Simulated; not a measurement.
## Do the potentials matter for GW? CeO2 (Fm-3m) at Γ

Aim: G0W0 levels of CeO2 (Fm-3m) at Γ with PAW set soft_1, hard PAW and all-electron data.

Calculated with an electronic-structure code; G0W0 on PBE, plane waves, several kinds of atomic data.

In doubt: the elements are of a kind flagged for part-filled d or f shells, though by formal charges that shell is empty here, so the flag may not apply.

## (1) Starting point

It takes space group Fm-3m (No. 225, cubic). Conventional cell: a = 5.407 Å, b = 5.407 Å, c = 5.407 Å, α = 90.00°, β = 90.00°, γ = 90.00°. Nearest to Ce lie 8 O at 2.34 Å. O has 4 Ce at 2.34 Å nearest. Farther neighbours and most contacts between anions are not listed.

As a file:

```cif
data_structure
_symmetry_space_group_name_H-M 'Fm-3m'
_symmetry_Int_Tables_number 225
_cell_length_a 5.4073
_cell_length_b 5.4073
_cell_length_c 5.4073
_cell_angle_alpha 90.000
_cell_angle_beta 90.000
_cell_angle_gamma 90.000
_cell_volume 158.10
loop_
_atom_site_label
_atom_site_type_symbol
_atom_site_symmetry_multiplicity
_atom_site_Wyckoff_symbol
_atom_site_fract_x
_atom_site_fract_y
_atom_site_fract_z
_atom_site_occupancy
Ce1 Ce 4 a 0.00000 0.00000 0.00000 1
O1 O 8 c 0.25000 0.75000 0.75000 1
```

The cell and positions come from the Crystallography Open Database and are kept as given unless a step says otherwise. Spin-orbit coupling is left out unless a step names it.

## (2) PAW set soft_1 data

G0W0 replaces the xc potential by the self-energy, built once from these orbitals. Only a window of levels is corrected, while the sums run over the empty bands that the input names. This step takes PAW set soft_1 files.

This step: G0W0 on PBE, plane waves, PAW; PAW set soft_1.

input.yaml

```yaml
crystal:
  lattice:
    - [0.0, 2.70365, 2.70365]
    - [2.70365, 0.0, 2.70365]
    - [2.70365, 2.70365, 0.0]
  atoms:
    - { symbol: Ce, position: [0.0, 0.0, 0.0] }
    - { symbol: O, position: [0.25, 0.25, 0.25] }
    - { symbol: O, position: [0.75, 0.75, 0.75] }
kpoints:
  mp_grid: { grid: [4, 4, 4] }
hamiltonian:
  xc: pbe
  pseudopotentials: { kind: paw, paw: { folder: soft_1 } }
scf:
  occupations: { method: fixed }
gw:
  n_empty_bands: 164
  ecut_chi: 150.0
  qp_bands: [v6, c3]
  qp_kpoints: [[0, 0, 0]]
  screening: { model: contour_deformation }
```

Run with:

```console
dft run input.yaml --threads 3 --pin off --max-ram 92160MiB --backend cuda --events-out ev --progress --plain --runs-dir out --devices 1 --max-vram 13GiB
```

Numbers of over 12 decimals in the logs are rounded to 6 here.

What it wrote:

```text
GPUs: using 1 of 1 available (devices: 1).
Engine: dft, x86_64-unknown-linux-gnu
Pseudopotentials: kind: paw
Pseudopotential: Ce, paw, valence charge 12, recommended cutoff 420 eV (normal), soft_1/Ce.paw
Pseudopotential: O, paw, valence charge 6, recommended cutoff 420 eV (normal), soft_1/O.paw
Functional definition: PBE
  parameter kappa = 0.804
  parameter beta = 0.066725
  exchange = pbe_x(kappa = kappa, mu = beta*pi^2/3)
  correlation = pbe_c(beta = beta)
device memory: the entry about to start is reckoned to put 0.8 GiB on a device that reports 33.7 GiB free (of which the cap on the GPU budget leaves the run 13.0 GiB)
GPU FFT provider: cuFFT
GPU libraries: cuBLAS 13.8.2, cuFFT 12.4.0, cuSOLVER 12.3.4
Crystal: 3 atoms, lattice volume = 39.526 Å³
Basis set: ecut = 420 eV, 749 PW (Γ)
Bands: 16, of which v1, the nominal top of the filled ones, is band 12 counted from 1 (11 counted from 0)
Symmetry: 48 space group operations
Space group: Fm-3m (ITA 225), of the structure as read, at distance tolerance 3.4e-5 Å
k-points: 8 of 64
Non-local potential: Ce, projectors of the file, l = 0: 3, l = 1: 2, l = 2: 2, l = 3: 3
Non-local potential: O, projectors of the file, l = 0: 2, l = 1: 2, l = 2: 1
PAW form: soft (Blöchl's): semilocal exchange-correlation on the pseudo side does not see the compensation charge
PAW one-centre angular grid: Ce, 590 points (default); XC on 64 Gauss nodes
PAW one-centre angular grid: O, 110 points (default); XC on 64 Gauss nodes
Initial density: superposition of atomic densities (chi_scale 0.1, normalization cell, long waves kept (reshape's long-wave potential 0.00 eV rms))
Initial wavefunctions: pseudopotential atomic-orbital guess
GPU buffer pool allocated for 19683 grid points (all kernels)
GPU transforms: local potential and band sums: pruned to the plane-wave sphere, on 25×25×25
Functional: x = pbe(κ = 0.804, μ = 0.219515), c = pbe(β = 0.066725)
SCF iter   1: F=—  HF=-7716.062095 eV  |F-HF|=—  |Δ(HF+E_count)|=         —  Δρ=4.82e-2  dr2=6.40e-1  ethr=3.10e-3  ⟨swp⟩=3.1  Hψ=478  notcnv=0  defer=10
preconditioner: auto → none  [insulator: Δε(μ)=2.059 eV  Ē_g=10.310 eV  n_scr=14 (ndim 8)  ℏωp=27.7 eV  f_vac=0.000  ε∞_Penn≈8.2]
SCF iter   2: F=—  HF=-7715.994285 eV  |F-HF|=—  |Δ(HF+E_count)|=   6.78e-2  Δρ=2.18e-2  dr2=1.40e-1  ethr=2.67e-3  ⟨swp⟩=2.6  Hψ=236  notcnv=0  defer=2
SCF iter   3: F=—  HF=-7716.029965 eV  |F-HF|=—  |Δ(HF+E_count)|=   3.57e-2  Δρ=1.51e-2  dr2=1.12e-1  ethr=5.84e-4  ⟨swp⟩=2.5  Hψ=215  notcnv=0  defer=4
SCF iter   4: F=—  HF=-7716.016047 eV  |F-HF|=—  |Δ(HF+E_count)|=   1.39e-2  Δρ=4.52e-3  dr2=6.81e-3  ethr=4.66e-4  ⟨swp⟩=2.5  Hψ=199  notcnv=0  defer=5
SCF iter   5: F=—  HF=-7716.015962 eV  |F-HF|=—  |Δ(HF+E_count)|=   8.50e-5  Δρ=8.68e-4  dr2=1.13e-4  ethr=2.84e-5  ⟨swp⟩=2.4  Hψ=180  notcnv=0  defer=11
SCF iter   6: F=—  HF=-7716.016075 eV  |F-HF|=—  |Δ(HF+E_count)|=   1.13e-4  Δρ=1.92e-4  dr2=1.20e-5  ethr=4.70e-7  ⟨swp⟩=2.0  Hψ=210  notcnv=0  defer=9
SCF iter   7: F=-7716.016077 eV  HF=-7716.016077 eV  |F-HF|=9.97e-9  |Δ(HF+E_count)|=   1.84e-6  Δρ=1.93e-5  dr2=9.78e-8  ethr=4.17e-10  ⟨swp⟩=4.5  Hψ=588  notcnv=0
SCF 1 converged in 7 iterations: F = -7716.016077 eV  dr2 = 9.78e-8
[...]
device memory: the entry about to start is reckoned to put 1.1 GiB on a device that reports 33.7 GiB free (of which the cap on the GPU budget leaves the run 13.0 GiB)
NSCF: frozen V_eff on 8 k-points
[...]
device memory: the entry about to start is reckoned to put 2.3 GiB on a device that reports 33.7 GiB free (of which the cap on the GPU budget leaves the run 13.0 GiB)
NSCF: frozen V_eff on 8 k-points
G₀W₀ screening: q 1/8
[... further progress lines ...]
device memory: the entry about to start is reckoned to put 0.3 GiB on a device that reports 33.3 GiB free (of which the cap on the GPU budget leaves the run 13.0 GiB)
NSCF: frozen V_eff on 1 k-points
SCF converged after 7 iterations
Free energy (F): -7716.016077 eV
Harris-Foulkes:  -7716.016077 eV  (|F-HF|=9.97e-9)
Internal energy: -7716.016077 eV  (E = F + TS)
E sigma→0 (E₀):  -7716.016077 eV
Fermi energy:    10.847226 eV
--- Per-component energies (eV) ---
  E_band       = 23.065664
  E_kinetic    = 579.444486
  E_local      = -919.005651  (includes V_loc(G=0)·N_el)
  E_nonlocal   = 202.414021
  E_hartree    = 343.688678
  E_xc         = -293.284577
  E_vxc        = -359.207121  (∫ρ·V_xc dr)
  E_paw        = -5898.658710  (= ΣΔE_a)
  E_vpaw       = -167.963902  (= ΣTr[D̂ρ^β])
  E_aug_tail   = 0.001521  (compensation charges beyond the density's cutoff)
  E_ewald      = -1730.615845
  E_smearing   = -0.000000  (= −TS)
  E_closure    = 0.000000  (closes the sum)
  Σ components = -7716.016077   (vs F -7716.016077, Δ=0.00e0)
--- Band table (eV; the first three rows and the last of 8) ---
  k-point 0: bands = [... 8 lower, 6.9571, 10.2232, 10.2232, 10.2232, 13.1437, 13.1437, 13.1437, 13.3965]
  k-point 1: bands = [... 8 lower, 8.2880, 9.8363, 10.0645, 10.0645, 13.0776, 13.0776, 13.1485, 13.3247]
  k-point 2: bands = [... 8 lower, 9.5764, 9.6298, 10.0483, 10.0483, 12.8152, 13.0021, 13.0021, 13.1533]
  k-point 7: bands = [... 8 lower, 9.7864, 9.7864, 10.0991, 10.1656, 12.8865, 13.0085, 13.0085, 13.2569]
--- G₀W₀: contour deformation, 7 samples at zero and on the imaginary axis and 2 off it, 64 q-points, 164 empty bands' worth ---
  eigenvalues of the whole cell's RPA ε∞ on this k-mesh (on a slab, of 1 + 4πα/V) = 7.6070, 7.6070, 7.6070; static W/v taken at q = 0 is 0.131457
  bands read: the sum over 176 bands ends inside a degenerate multiplet in 1 slot, whose members it reads at an even weight; the widest, k=7: bands 176 to 177 (counted from 1) at 1/2 each
  `?` marks the rows in doubt; gw_qp.tsv's column doubts and the gw_qp event give each row's grounds
    ik  band        ε_KS         Σx   Σc(E_QP)       V_xc       Z   E_QP_lin       E_QP  E_QP is
     0     7      6.9571   -23.7988     5.9729   -17.7820  0.6521     6.9135     6.9130  root
     0     8      6.9571   -23.7988     5.9729   -17.7820  0.6521     6.9135     6.9130  root
     0     9      6.9571   -23.7988     5.9729   -17.7820  0.6521     6.9135     6.9130  root
     0    10     10.2232   -25.9822     3.2876   -22.8739  0.6735    10.4015    10.4024  root
     0    11     10.2232   -25.9822     3.2876   -22.8739  0.6735    10.4015    10.4024  root
     0    12     10.2232   -25.9822     3.2876   -22.8739  0.6735    10.4015    10.4024  root
     0    13     13.1437   -23.6610   -13.1628   -38.5723  0.5466    15.2520    14.8922  root ?
     0    14     13.1437   -23.6610   -13.1628   -38.5723  0.5466    15.2520    14.8922  root ?
     0    15     13.1437   -23.6610   -13.1628   -38.5723  0.5466    15.2520    14.8922  root ?
```

It took 9.4 s on 1 × NVIDIA H100 80GB HBM3 (shared by 6 runs) with 3 threads of AMD EPYC 7R13 (Zen 3), shared host; peak memory 1 GiB; 9.3 s of CPU time.

This step gave:

- bands summed: 176
- RPA ε∞ on this mesh (eigenvalues): 7.607, 7.607, 7.607
- plane waves in the screening matrix: 169
- q-points in the mesh: 64
- least direct G0W0 gap on the computed points: 4.490 eV

## (3) Hard PAW data

This step: G0W0 on PBE, plane waves, PAW.

Edit input.yaml of step 2 so:

```diff
@@ -13,3 +13,3 @@
   xc: pbe
-  pseudopotentials: { kind: paw, paw: { folder: soft_1 } }
+  pseudopotentials: { kind: paw, source: dft }
 scf:
```

What it wrote:

```text
GPUs: using 1 of 1 available (devices: 1).
[...]
GPU FFT provider: cuFFT
GPU libraries: cuBLAS 13.8.2, cuFFT 12.4.0, cuSOLVER 12.3.4
Crystal: 3 atoms, lattice volume = 39.526 Å³
Basis set: ecut = 930 eV, 2637 PW (Γ)
Bands: 16, of which v1, the nominal top of the filled ones, is band 12 counted from 1 (11 counted from 0)
[... 1 set-up line left out ...]
[...]
k-points: 8 of 64
[...]
GPU buffer pool allocated for 157464 grid points (all kernels)
[...]
SCF iter   1: F=—  HF=-7721.545022 eV  |F-HF|=—  |Δ(HF+E_count)|=         —  Δρ=4.94e-2  dr2=8.93e-1  ethr=3.10e-3  ⟨swp⟩=5.0  Hψ=610  notcnv=0  defer=3
[...]
SCF iter   9: F=-7721.406725 eV  HF=-7721.406725 eV  |F-HF|=5.31e-8  |Δ(HF+E_count)|=   3.06e-9  Δρ=1.10e-5  dr2=5.28e-8  ethr=4.17e-10  ⟨swp⟩=4.6  Hψ=711  notcnv=0
SCF 1 converged in 9 iterations: F = -7721.406725 eV  dr2 = 5.28e-8
[...]
NSCF: frozen V_eff on 8 k-points
[...]
G₀W₀ screening: q 1/8
[... further progress lines ...]
[...]
SCF converged after 9 iterations
Free energy (F): -7721.406725 eV
[...]
Internal energy: -7721.406725 eV  (E = F + TS)
E sigma→0 (E₀):  -7721.406725 eV
Fermi energy:    10.852406 eV
[...]
--- Band table (eV; the first three rows and the last of 8) ---
  k-point 0: bands = [... 8 lower, 6.9578, 10.2275, 10.2275, 10.2275, 13.1571, 13.1571, 13.1571, 13.4114]
  k-point 1: bands = [... 8 lower, 8.2907, 9.8409, 10.0680, 10.0680, 13.0900, 13.0900, 13.1619, 13.3369]
  k-point 2: bands = [... 8 lower, 9.5812, 9.6353, 10.0525, 10.0525, 12.8263, 13.0144, 13.0144, 13.1667]
  k-point 7: bands = [... 8 lower, 9.7900, 9.7900, 10.1040, 10.1689, 12.8976, 13.0206, 13.0206, 13.2693]
[...]
0     7      6.9578   -23.7871     5.9562   -17.7675  0.6522     6.8954     6.8944  root
     0     8      6.9578   -23.7871     5.9562   -17.7675  0.6522     6.8954     6.8944  root
     0     9      6.9578   -23.7871     5.9562   -17.7675  0.6522     6.8954     6.8944  root
     0    10     10.2275   -25.9650     3.2746   -22.8447  0.6742    10.3812    10.3819  root
     0    11     10.2275   -25.9650     3.2746   -22.8447  0.6742    10.3812    10.3819  root
     0    12     10.2275   -25.9650     3.2746   -22.8447  0.6742    10.3812    10.3819  root
     0    13     13.1571   -23.5938   -13.1337   -38.4856  0.5494    15.2786    14.9152  root ?
     0    14     13.1571   -23.5938   -13.1337   -38.4856  0.5494    15.2786    14.9152  root ?
     0    15     13.1571   -23.5938   -13.1337   -38.4856  0.5494    15.2786    14.9152  root ?
```

Elapsed: 12 s, on 1 × NVIDIA H100 80GB HBM3 (shared by 6 runs) with 3 threads; peak memory 1.1 GiB.

This step gave:

```yaml
bands_summed: 176
rpa_eps_infinity_on_this_mesh_eigenvalues: 7.592, 7.592, 7.592
plane_waves_in_the_screening_matrix: 169
q_points_in_the_mesh: 64
least_direct_g0w0_gap_on_the_computed_points: 4.533 eV
```

## (4) All-electron data

This step: G0W0 on PBE, plane waves, all-electron datasets made for the crystal.

Edit input.yaml of step 3 so:

```diff
@@ -13,3 +13,3 @@
   xc: pbe
-  pseudopotentials: { kind: paw, source: dft }
+  pseudopotentials: { kind: all_electron }
 scf:
```

What it wrote:

```text
GPUs: using 1 of 1 available (devices: 1).
[...]
GPU FFT provider: cuFFT
GPU libraries: cuBLAS 13.8.2, cuFFT 12.4.0, cuSOLVER 12.3.4
Crystal: 3 atoms, lattice volume = 39.526 Å³
Basis set: ecut = 2970 eV, 14361 PW (Γ), exchange–correlation on 144×144×144 points (8 copies of the dense FFT grid, shifted against one another)
Bands: 45, of which v1, the nominal top of the filled ones, is band 37 counted from 1 (36 counted from 0)
[...]
0    36     18.4817   -25.9439     3.2895   -22.7865  0.6780    18.6133    18.6138  root
     0    37     18.4817   -25.9439     3.2895   -22.7865  0.6780    18.6133    18.6138  root
     0    38     21.4539   -23.5685   -13.1116   -38.4881  0.5565    23.6727    23.2618  root ?
     0    39     21.4539   -23.5685   -13.1116   -38.4881  0.5565    23.6727    23.2618  root ?
     0    40     21.4539   -23.5685   -13.1116   -38.4881  0.5565    23.6727    23.2618  root ?
[key lines of the parts left out:]
SCF converged after 16 iterations
Free energy (F): -245201.375722 eV
Fermi energy:    19.104510 eV
```

Elapsed: 28 s, on 1 × NVIDIA H100 80GB HBM3 (shared by 6 runs) with 3 threads; peak memory 2.1 GiB.

Numbers from this step:

| Property | Result |
| --- | --- |
| bands summed | 201 |
| RPA ε∞ on this mesh (eigenvalues) | 7.470, 7.470, 7.470 |
| plane waves in the screening matrix | 169 |
| least direct G0W0 gap on the computed points | 4.648 eV |

## (5) The levels at Γ

PBE levels at Γ, in eV from the top filled level at Γ, which need not be the valence top:

```tsv
band	PAW set soft_1	hard PAW	all-electron
v6	-3.266	-3.270	-3.281
v5	-3.266	-3.270	-3.281
v4	-3.266	-3.270	-3.281
v3	0.000	0.000	0.000
v2	0.000	0.000	0.000
v1	0.000	0.000	0.000
c1	2.921	2.930	2.972
c2	2.921	2.930	2.972
c3	2.921	2.930	2.972
```

G0W0 levels at Γ, in eV from the top filled level at Γ, which need not be the valence top:

```tsv
band	PAW set soft_1	hard PAW	all-electron
v6	-3.489	-3.487	-3.509
v5	-3.489	-3.487	-3.509
v4	-3.489	-3.487	-3.509
v3	0.000	0.000	0.000
v2	0.000	0.000	0.000
v1	0.000	0.000	0.000
c1	4.490	4.533	4.648
c2	4.490	4.533	4.648
c3	4.490	4.533	4.648
```

Times are wall times on 1 × NVIDIA H100 80GB HBM3 (shared by 6 runs) with 3 threads of AMD EPYC 7R13 (Zen 3), shared host, good to a factor of about two.

```tsv
data	cutoff (eV)	plane waves	electrons	time	host memory (GiB)
PAW set soft_1	420	749	24.0	9.4 s	1.0
hard PAW	930	2637	24.0	12 s	1.1
all-electron	2970	14361	74.0	28 s	2.1
```

## (6) Summary of results

```json
{"PAW set soft_1": "direct gap at Γ 4.49 eV (start 2.92 eV)", "hard PAW": "direct gap at Γ 4.53 eV (start 2.93 eV)", "all-electron": "direct gap at Γ 4.65 eV (start 2.97 eV)", "settings": "4×4×4 mesh, 164 empty bands, screening to 150 eV"}
```

**Reading.** Against the all-electron run, the direct G0W0 gap at Γ differs by −0.16 eV (PAW set soft_1) and −0.11 eV (hard PAW), and the starting gap by −0.05 and −0.04 eV. The largest difference in any level is −0.16 eV, for c1 on PAW set soft_1 data. All runs share mesh, empty bands and screening cutoff, which are modest; harder data converge more slowly in bands, so part of the differences is basis error. Empty 4f levels lie among the conduction bands. Their place in the start is unsure; it enters the screening, and the edge itself where they lie low. The runs have no spin polarisation. For a closed low-spin shell that is the natural state; where a d or f shell is open it is a constraint, and the gap is then not the crystal's own. The compound holds f electrons or empty f levels, where one-shot G0W0 is unsure. The many-body steps are scalar-relativistic: spin-orbit coupling is not in them.

[Paths, hosts, dates, memory and timing lines, banners, echoed tables and standing remarks are left out of the program output.]

[Logs are printed without paths, hosts, clocks, repeated set-up lines and the standing remarks that a program may print on its own settings, such as how far it seeks lower states.]

[Runs of the session that timed out or met a known fault of the program may be left out.]

[Cells called generated may have been cut or substituted from an entry of the Crystallography Open Database or the Materials Project.]

[Hosts, paths, dates, database ids (printed as entryN), source tags and the programs' standing remarks are cut or masked in the printed files.]
